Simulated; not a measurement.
## BaS: what the settings do to the optical spectrum

Settings are changed, step by step, from a base run on BaS.

Calculated with an electronic-structure code; DFT, PBE, plane-wave PAW, default files, scalar-relativistic, independent-particle optical response without local fields.

Most raw output is cut from this account.

## (1) The structure

The structure is cubic, space group Fm-3m (No. 225). The conventional cell has a = 6.388 Å, b = 6.388 Å, c = 6.388 Å, α = 90.00°, β = 90.00°, γ = 90.00°. Nearest to Ba lie 6 S at 3.19 Å. Nearest to S lie 6 Ba at 3.19 Å. Farther neighbours and most contacts between anions are not listed.

Structure file:

```cif
data_structure
_symmetry_space_group_name_H-M 'Fm-3m'
_symmetry_Int_Tables_number 225
_cell_length_a 6.3875
_cell_length_b 6.3875
_cell_length_c 6.3875
_cell_angle_alpha 90.000
_cell_angle_beta 90.000
_cell_angle_gamma 90.000
_cell_volume 260.61
loop_
_atom_site_label
_atom_site_type_symbol
_atom_site_symmetry_multiplicity
_atom_site_Wyckoff_symbol
_atom_site_fract_x
_atom_site_fract_y
_atom_site_fract_z
_atom_site_occupancy
Ba1 Ba 4 a 0.00000 0.00000 0.00000 1
S1 S 4 b 0.50000 0.00000 0.00000 1
```

## (2) Spectrum

With the density converged, the vertical transitions are summed over the zone.

Contents of input.yaml:

```yaml
crystal:
  lattice:
    - [0.0, 3.19375, 3.19375]
    - [3.19375, 0.0, 3.19375]
    - [3.19375, 3.19375, 0.0]
  atoms:
    - { symbol: Ba, position: [0.0, 0.0, 0.0] }
    - { symbol: S, position: [0.5, 0.5, 0.5] }
kpoints:
  mp_grid: { grid: [6, 6, 6] }
scf:
  occupations: { method: fixed }
hamiltonian:
  xc: pbe
  pseudopotentials: { kind: paw }
output:
  optics:
    e_range: [0, 22]
    de: 0.05
    sigma: 0.15
    nscf_kmesh: { grid: [10, 10, 10] }
    bands: { spectra_wanted_up_to: 22 }
```

The run is started by

```
$ dft run input.yaml --threads 4 --pin off --max-ram 8192MiB --backend cpu --events-out ev --progress --plain --runs-dir out
```

Wall time 3.7 s (4 threads of Intel Xeon 6975P-C (Granite Rapids), shared host); peak memory 0.8 GiB.

Numbers from this step:

| Item | Value |
| --- | --- |
| electronic dielectric constant ε∞, mean over x, y and z (by symmetry where fewer were run) | 5.224 |
| absorption onset, first axis (α over 10⁴ cm⁻¹, or the direct gap if that lies higher) | 2.311 eV |
| main peak of Im epsilon, first axis | 6.658 eV |
| photocurrent from vertical transitions in a film 500 nm thick on a perfect mirror (two passes), AM1.5G, no front reflection, all carriers collected | 8.693 mA/cm² |
| least direct gap on the mesh | 2.311 eV |
| bands summed | 41 |
| spectra valid up to | 24.62 eV |
| program's estimate of the k-sum error in Im epsilon | 0.37 % |
| electrons in the f-sum | 15.00 |

Im ε, any direction against photon energy; read off at these points:

```csv
photon energy (eV),"Im ε, any direction"
1.0,0
2.0,8.6e-4
3.0,2.02
4.0,3.32
5.0,4.98
5.8,7.69
6.0,7.62
6.6,8.24
7.0,6.49
7.5,5.84
8.0,3.59
9.0,2.01
10.0,1.24
11.0,0.527
12.0,0.453
13.0,1.34
14.0,1.72
15.0,2.06
16.0,1.77
17.0,2.20
17.6,3.04
18.0,2.27
19.0,1.16
20.0,0.860
21.0,0.811
22.0,0.248
```

## (3) Sum at the mesh points, 9×9×9

Without k·p interpolation the sum runs over the mesh points alone, as most programs do it; it is cheaper and noisier.

input.yaml, as its differences from that of step 2:

```diff
@@ -20,3 +20,4 @@
     sigma: 0.15
-    nscf_kmesh: { grid: [10, 10, 10] }
+    nscf_kmesh: { grid: [9, 9, 9] }
+    kdotp_interpolation: "off"
     bands: { spectra_wanted_up_to: 22 }
```

Wall time 1.6 s (4 threads); peak memory 0.43 GiB; 5.1 s of CPU time.

Read-outs, printed or worked out from the files:

| Quantity | Value |
| --- | --- |
| electronic dielectric constant ε∞, mean over x, y and z (by symmetry where fewer were run) | 5.225 |
| least direct gap on the mesh | 2.352 eV |

The sum runs over mesh points 0.19 Å⁻¹ apart with no interpolation, so peaks are partly noise of the mesh and static values carry its error.

The Im ε has structure finer than the step of the table below, so its rows give means over 0.5 eV, whole bins alone (the curve runs from 0 to 22 eV). Peaks (eV: height): base run 6.65: 8.35, 17.55: 3.05; sum at the mesh points, 9×9×9 3.25: 2.79, 5.55: 7.30, 6.10: 9.02, 6.80: 8.96, 7.40: 6.45, 14.55: 2.67, 17.45: 3.50.

The runs together. Im ε against photon energy; means over each step:

```csv
photon energy (eV),base run,"sum at the mesh points, 9×9×9"
1.5,0,0
2.0,0.0277,0.0685
2.5,1.17,1.07
3.0,2.01,2.10
3.5,2.33,2.29
4.0,3.22,3.30
4.5,3.72,3.48
5.0,4.97,5.32
5.5,6.65,6.56
6.0,7.57,7.62
6.5,7.62,7.39
7.0,6.51,6.40
7.5,5.41,5.69
8.0,3.65,3.61
8.5,2.52,2.37
9.0,2.18,2.41
9.5,2.03,1.89
10.0,1.27,1.29
10.5,0.832,0.838
11.0,0.536,0.516
11.5,0.429,0.450
12.0,0.530,0.504
12.5,1.49,1.50
13.0,1.32,1.38
13.5,1.36,1.32
14.0,1.74,1.73
14.5,2.12,2.21
15.0,2.07,1.98
15.5,1.90,1.95
16.0,1.77,1.65
16.5,2.03,2.19
17.0,2.23,2.02
17.5,2.87,3.07
18.0,2.31,2.21
18.5,1.81,1.85
19.0,1.19,1.18
19.5,0.833,0.807
20.0,0.836,0.895
20.5,0.741,0.719
21.0,0.776,0.760
21.5,0.466,0.478
```

ε∞ hardly moves (5.224 to 5.225) and the least direct gap goes from 2.31 to 2.35 eV, in 44 % of the base run's time.

## (4) Norm-conserving files

Against step 2, at the same geometry, the potentials and the cutoff change.

Another family of potentials for the same physics.

This step: DFT, PBE, plane waves, norm-conserving files, scalar-relativistic, independent-particle optical response without local fields.

input.yaml, the sections that differ from step 3:

```yaml
hamiltonian:
  xc: pbe
  pseudopotentials: { kind: nc }
output:
  optics:
    e_range: [0, 22]
    de: 0.05
    sigma: 0.15
    nscf_kmesh: { grid: [10, 10, 10] }
    bands: { spectra_wanted_up_to: 22 }
# crystal, kpoints, scf: as in step 3
```

The cutoff isn't typed and follows the default for these files.

It took 5.3 s on 4 threads; peak memory 0.9 GiB; 20 s of CPU time.

Read-outs, printed or worked out from the files:

```
electronic dielectric constant ε∞, mean over x, y and z (by symmetry where fewer were run)                                                          : 5.237
absorption onset, first axis (α over 10⁴ cm⁻¹, or the direct gap if that lies higher)                                                               : 2.314 eV
main peak of Im epsilon, first axis                                                                                                                 : 6.661 eV
photocurrent from vertical transitions in a film 500 nm thick on a perfect mirror (two passes), AM1.5G, no front reflection, all carriers collected : 8.645 mA/cm²
least direct gap on the mesh                                                                                                                        : 2.314 eV
spectra valid up to                                                                                                                                 : 24.61 eV
program's estimate of the k-sum error in Im epsilon                                                                                                 : 0.35 %
electrons in the f-sum                                                                                                                              : 15.30
```

The runs together. Table of Im ε by photon energy; read off at these points:

```csv
photon energy (eV),base run,norm-conserving files
1.50,0,0
2.00,8.6e-4,7.7e-4
2.50,1.29,1.27
3.00,2.02,2.01
3.50,2.28,2.27
4.00,3.32,3.31
4.50,3.70,3.69
5.00,4.98,4.95
5.50,6.59,6.57
5.85,7.76,7.74
6.00,7.62,7.60
6.50,7.57,7.54
6.65,8.35,8.36
7.00,6.49,6.53
7.50,5.84,5.87
8.00,3.59,3.64
8.50,2.46,2.48
9.00,2.01,2.05
9.50,2.03,2.03
10.00,1.24,1.23
10.50,0.765,0.735
11.00,0.527,0.511
11.50,0.479,0.473
12.00,0.453,0.459
12.50,1.66,1.67
13.00,1.34,1.35
13.50,1.38,1.40
14.00,1.72,1.76
14.50,2.17,2.22
15.00,2.06,2.12
15.50,1.90,1.96
16.00,1.77,1.82
16.50,2.04,2.09
17.00,2.20,2.27
17.50,3.01,3.12
18.00,2.27,2.37
18.50,1.85,1.93
19.00,1.16,1.22
19.50,0.802,0.830
20.00,0.860,0.897
20.50,0.717,0.759
21.00,0.811,0.840
21.50,0.446,0.455
22.00,0.248,0.251
```

ε∞ goes from 5.22 to 5.24, the least direct gap stays at 2.31 eV, the onset stays at 2.31 eV and the main peak stays at 6.66 eV, at 1.4 times the base run's time.

## (5) All-electron LAPW

An all-electron basis checks the pseudopotential approximation; it sums at mesh points, without interpolation.

This step: DFT, PBE, all-electron LAPW, scalar-relativistic, independent-particle optical response without local fields.

input.yaml, as its differences from that of step 4:

```diff
@@ -14,3 +14,3 @@
   xc: pbe
-  pseudopotentials: { kind: nc }
+  pseudopotentials: { kind: all_electron, lapw: {} }
 output:
```

Wall time 4.5 s (4 threads); peak memory 0.42 GiB.

Read-outs, printed or worked out from the files:

- electronic dielectric constant ε∞, mean over x, y and z (by symmetry where fewer were run): 5.240
- least direct gap on the mesh: 2.311 eV
- bands summed: 61
- spectra valid up to: 30.79 eV
- electrons in the f-sum: 25.62

The sum runs over mesh points 0.17 Å⁻¹ apart with no interpolation, so peaks are partly noise of the mesh and static values carry its error.

The Im ε has structure finer than the step of the table below, so its rows give means over 0.5 eV, whole bins alone (the curve runs from 0 to 22 eV). Peaks (eV: height): base run 6.65: 8.35, 17.55: 3.05; all-electron LAPW 5.85: 9.20, 6.70: 8.99, 7.45: 6.04, 17.60: 3.00.

The runs together. Im ε against photon energy; means over each step:

```csv
photon energy (eV),base run,all-electron LAPW
1.5,0,0
2.0,0.0277,0.0528
2.5,1.17,1.11
3.0,2.01,1.95
3.5,2.33,2.47
4.0,3.22,3.15
4.5,3.72,3.79
5.0,4.97,4.86
5.5,6.65,6.57
6.0,7.57,7.68
6.5,7.62,7.64
7.0,6.51,6.42
7.5,5.41,5.46
8.0,3.65,3.74
8.5,2.52,2.36
9.0,2.18,2.22
9.5,2.03,2.02
10.0,1.27,1.36
10.5,0.832,0.780
11.0,0.536,0.558
11.5,0.429,0.402
12.0,0.530,0.571
12.5,1.49,1.46
13.0,1.32,1.30
13.5,1.36,1.38
14.0,1.74,1.79
14.5,2.12,2.11
15.0,2.07,2.06
15.5,1.90,1.90
16.0,1.77,1.78
16.5,2.03,1.89
17.0,2.23,2.45
17.5,2.87,2.69
18.0,2.31,2.39
18.5,1.81,1.82
19.0,1.19,1.15
19.5,0.833,0.860
20.0,0.836,0.799
20.5,0.741,0.790
21.0,0.776,0.758
21.5,0.466,0.461
```

ε∞ goes from 5.22 to 5.24 and the least direct gap stays at 2.31 eV, at about the same cost. This run lacks the estimate for the higher bands; the summed bands alone gave 5.21 in the other. Part of this change is the error of a sum at mesh points without interpolation, not the method.

## (6) Cost and result

Times are for 4 threads of Intel Xeon 6975P-C (Granite Rapids), shared host. Results by setting:

```csv
no.,run,least direct gap on the mesh (eV),"electronic dielectric constant ε∞, mean over x, y and z (by symmetry where fewer were run)",time,memory (GiB)
1,spectrum,2.311,5.224,3.7 s,0.80
2,"sum at the mesh points, 9×9×9 (k not converged)",2.352,5.225,1.6 s,0.43
3,norm-conserving files,2.314,5.237,5.3 s,0.90
4,all-electron LAPW (k not converged),2.311,5.240,4.5 s,0.42
```

## (7) What came out

| Property | Result |
| --- | --- |
| electronic dielectric constant ε∞, mean over x, y and z (by symmetry where fewer were run) (independent particles) | 5.22 |
| absorption onset, first axis (α over 10⁴ cm⁻¹, or the direct gap if that lies higher) | 2.31 eV |
| main peak of Im epsilon, first axis | 6.66 eV |
| photocurrent from vertical transitions in a film 500 nm thick on a perfect mirror (two passes), AM1.5G, no front reflection, all carriers collected | 8.69 mA/cm² |

ε∞ changes by under 1 % in “all-electron LAPW”, “norm-conserving files” and “sum at the mesh points, 9×9×9”. Lines 0.15 eV wide carry a tail of absorption under the direct gap, past the threshold already at 2.25 eV. Across the runs of step 6 the least direct gap on the mesh runs from 2.311 eV (spectrum) to 2.352 eV (sum at the mesh points, 9×9×9 (k not converged)). Excitons and phonon-assisted transitions are missing, and so are local fields; PBE gaps are as a rule too small, which pulls the onset down and ε∞ up. In the base run ε includes the program's bounded estimate of what the bands above those summed add. Spin-orbit coupling is left out although heavy atoms are present.

[Logs are printed without paths, hosts, clocks, repeated set-up lines and the standing remarks that a program may print on its own settings, such as how far it seeks lower states.]

[Hosts, paths, dates, database ids (printed as entryN), source tags and the programs' standing remarks are cut or masked in the printed files.]
